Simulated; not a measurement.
# Coupling anisotropy and the superconducting transition temperature of bcc tantalum in a separable model

Transition temperatures of metals are usually computed from one number for the electron-phonon coupling, averaged over the Fermi surface. In body-centred cubic tantalum, a material of superconducting circuits, the Fermi surface has several sheets of d character, and the coupling differs from state to state. We ask how much T_c this average discards. The same gain is what impurities can take away by averaging the gap.

## Gap equation with a separable kernel

Let $\langle\dots\rangle$ be the average over states at the Fermi level. We assume that the coupling between two states factorises,

$$\lambda(k,k')=\lambda(1+a_k)(1+a_{k'}),\qquad \langle a\rangle=0 .$$

The total coupling of one state is then $\lambda_k=\lambda(1+a_k)$, and its mass renormalisation is $Z_k=1+\lambda_k$. We further take one cut-off $\omega_c$ for all states, a gap independent of energy below it, and a Coulomb term $\mu^*$ equal for all pairs. At T_c the linearised gap equation reads

$$Z_k\Delta_k=L\,\langle[\lambda(k,k')-\mu^*]\Delta_{k'}\rangle_{k'},\qquad L=\ln\frac{1.13\,\omega_c}{T_c},$$

with $\omega_c$ in temperature units. The right side contains only $A=\langle(1+a)\Delta\rangle$ and $B=\langle\Delta\rangle$. Dividing by $Z_k$ and forming these two averages closes the equation:

$$\frac1L\begin{pmatrix}A\\B\end{pmatrix}=\begin{pmatrix}\lambda m_2&-\mu^*m_1\\ \lambda m_1&-\mu^*m_0\end{pmatrix}\begin{pmatrix}A\\B\end{pmatrix},\qquad m_n=\left\langle\frac{(1+a)^n}{Z}\right\rangle .$$

The larger eigenvalue $\Lambda$ equals $1/L$ at the transition. Without spread it is $\Lambda_0=(\lambda-\mu^*)/(1+\lambda)$, so

$$\frac{T_c}{T_c^{iso}}=\exp\left(\frac1{\Lambda_0}-\frac1\Lambda\right).$$

A constant gap is a trial function for the largest eigenvalue and yields exactly $\Lambda_0$. Hence $\Lambda\ge\Lambda_0$, and the spread can only raise T_c in this model.

For small spread we expand the moments to second order in $a$. With $c=\lambda/(1+\lambda)$, the products $(1+\lambda)m_n$ for $n=0,1,2$ become $1+c^2\langle a^2\rangle$, $1-c(1-c)\langle a^2\rangle$ and $1+(1-c)^2\langle a^2\rangle$. The first-order shift of the eigenvalue then gives

$$\ln\frac{T_c}{T_c^{iso}}\approx\frac{\lambda^2(1+\mu^*)^2}{(1+\lambda)(\lambda-\mu^*)^3}\,\langle a^2\rangle .$$

We use the matrix for the result and this expansion for sensitivities.

## Tantalum

The coupling data come from a density-functional calculation with the PBE functional; starting structures of one or more of the runs came from the Crystallography Open Database.

| quantity | symbol | value | unit | origin |
| --- | --- | --- | --- | --- |
| mean coupling constant | $\lambda$ | 0.9372 | – | computed [1] |
| Coulomb pseudopotential | $\mu^*$ | 0.13 | – | chosen condition |
| transition temperature from the isotropic Eliashberg equations | $T_c^{iso}$ | 7.46 | K | computed [1] |
| meshes of the full calculation: k mesh of the density; phonon wavevectors solved; fine mesh of the Fermi-surface sums (the scattering mesh) | $\text{meshes}$ | 18×18×18; 6×6×6; 24×24×24 | – | computed [1] |
| λ on a scattering mesh of half the divisions, relative to the full mesh | $\delta\lambda$ | 5.2 | % | computed [1] |
| density of states on that coarser mesh, relative to the full mesh | $\delta N$ | 6.1 | % | computed [1] |
| measured transition temperature, for scale: Tc of pure Ta metal, literature | $T_c^{exp}$ | 4.4 | K | measured [2] |
| volume per atom of the cell used | $V_{calc}$ | 18.23 | Å³ | computed [1] |
| volume per atom of the measured cell | $V_{exp}$ | 18.01 | Å³ | cell of a diffraction study, from a crystallographic database (temperature not stated) |

[1] Computed: unnamed code, DFT PBE, scalar-relativistic, plane waves, PAW.

[2] Measured: "Superconductivity in Metal-Rich Chalcogenide Ta2Se" (2020, arXiv:2006.11895); pure metal, earlier report.

The states at the Fermi level are sorted by their coupling into four bins.

distribution of the coupling over the Fermi-level states, in bins (computed: unnamed code, DFT PBE, scalar-relativistic, plane waves, PAW):

| λ_k | share of states |
| --- | --- |
| 0.799 | 0.323 |
| 0.937 | 0.141 |
| 1.01 | 0.502 |
| 1.11 | 0.0340 |

**Moments.** With $w_i$ the share of bin $i$, we sum

$$m_n=\sum_i w_i\,\frac{(\lambda_i/\lambda)^n}{1+\lambda_i},$$

which gives $m_0=0.51757$, $m_1=0.51475$ and $m_2=0.51810$. The mean coupling of the bins is $\bar\lambda=\sum_i w_i\lambda_i=0.93750$. These sums used more digits than the table prints. The printed bins reproduce them to about half a per cent, and the shift nearly cancels between $\Lambda$ and $\Lambda_0$.

**Trace and determinant.**

$$t=\lambda m_2-\mu^*m_0=0.9372\times0.51810-0.1300\times0.51757=0.41828$$

$$d=\lambda\mu^*(m_1^2-m_0m_2)=0.1218\times(-0.003185)=-3.88\times10^{-4}$$

**Larger eigenvalue.**

$$\Lambda=\frac t2+\sqrt{\frac{t^2}{4}-d}=\frac{0.41828}{2}+\sqrt{0.04413}=0.4192$$

**Isotropic eigenvalue.** The binned mean differs slightly from $\lambda$. We therefore average the same binned kernel, $\lambda_k\lambda_{k'}/\lambda$, so that binning errors cancel:

$$\Lambda_0=\frac{\bar\lambda^2/\lambda-\mu^*}{1+\bar\lambda}=\frac{0.9378-0.1300}{1+0.93750}=0.4169$$

**Enhancement and transition temperature.**

$$\frac{T_c}{T_c^{iso}}=\exp\left(\frac1{0.4169}-\frac1{0.4192}\right)=1.013$$

$$T_c=7.46\ \text{K}\times1.013=7.56\ \text{K}$$

In the separable model the spread raises T_c by 1.3 %, or 0.10 K.

## Against the full kernel

The reference solves the anisotropic Eliashberg equations with the full kernel from the same first-principles calculation.

| quantity | by hand | reference | unit | hand value less reference |
| --- | --- | --- | --- | --- |
| transition temperature with anisotropy | 7.56 | 7.66 (a) | K | −0.10 (−1.3 %) |
| enhancement over the isotropic value | 1.013 | 1.027 (a) | – | −0.014 (−1.4 %) |

(a) Full calculation, as in [1].

The closeness of the two temperatures says little, because the isotropic value was an input. The test is the gain: 0.10 K here against 0.20 K with the full kernel. The model finds half of a small effect, and the difference exceeds the rounding.

Binning hides some spread and so lowers the estimate, but not by enough. Doubling the gain would need a scatter inside the bins as large as that between them, about 0.1 in $\lambda_k$. The finer distribution from the full calculation shows a hidden scatter of only about 0.03, which adds less than a tenth to the gain.

One possible cause is structure in the kernel that the totals $\lambda_k$ do not fix. If states pair more strongly within their own sheet than with other sheets, the gap can concentrate where pairing is strongest, and T_c rises further. The other candidate is the single cut-off, which simplifies the frequency dependence of the pairing. The comparison does not separate the two, so their shares remain a conjecture.

Neither temperature predicts the real metal, for which 4.4 K is measured. The choice of $\mu^*$ matters here: the full calculation comes down to the measured value at $\mu^*$ of about 0.20, roughly one and a half times the value chosen. An overestimated $\lambda$, or pair-weakening spin fluctuations absent from a phonon-only theory, may contribute. The gain itself also needs a clean sample: impurity scattering with $\hbar/\tau$ above $k_BT_c$ averages the gap and removes it.

## The limiting input

For the enhancement, the limiting input is the pair coupling $\lambda(k,k')$, here reduced to the spread of $\lambda_k$. The gain is proportional to $\langle a^2\rangle$, with a prefactor of about 1.1 for these values, so a 10 % error in the relative spread changes it by about 20 %. Spin-orbit coupling, left out of this scalar-relativistic calculation, could alter the spread where sheets come close together.

The mean coupling matters less for the ratio. At fixed relative spread the gain falls roughly as $\lambda^{-2}$, so the 5.2 % change of $\lambda$ on the coarser scattering mesh would alter it by about a tenth. The absolute T_c is more exposed: in the full calculation the coarser mesh moves it by about 0.9 K, several times the whole effect of anisotropy.

Measured cost of this study's runs, whether or not they are used above (PBE, Ta, 1 atom, cutoff 420 eV), all on 4 threads of Arm Neoverse V2, shared host:

| run | k-mesh | q-mesh | dense mesh | wall time |
| --- | --- | --- | --- | --- |
| cell relaxation | 12×12×12 | – | – | 1.3 s |
| DFPT phonons and electron-phonon coupling | 18×18×18 | 6×6×6 | 24×24×24 | 11 min |
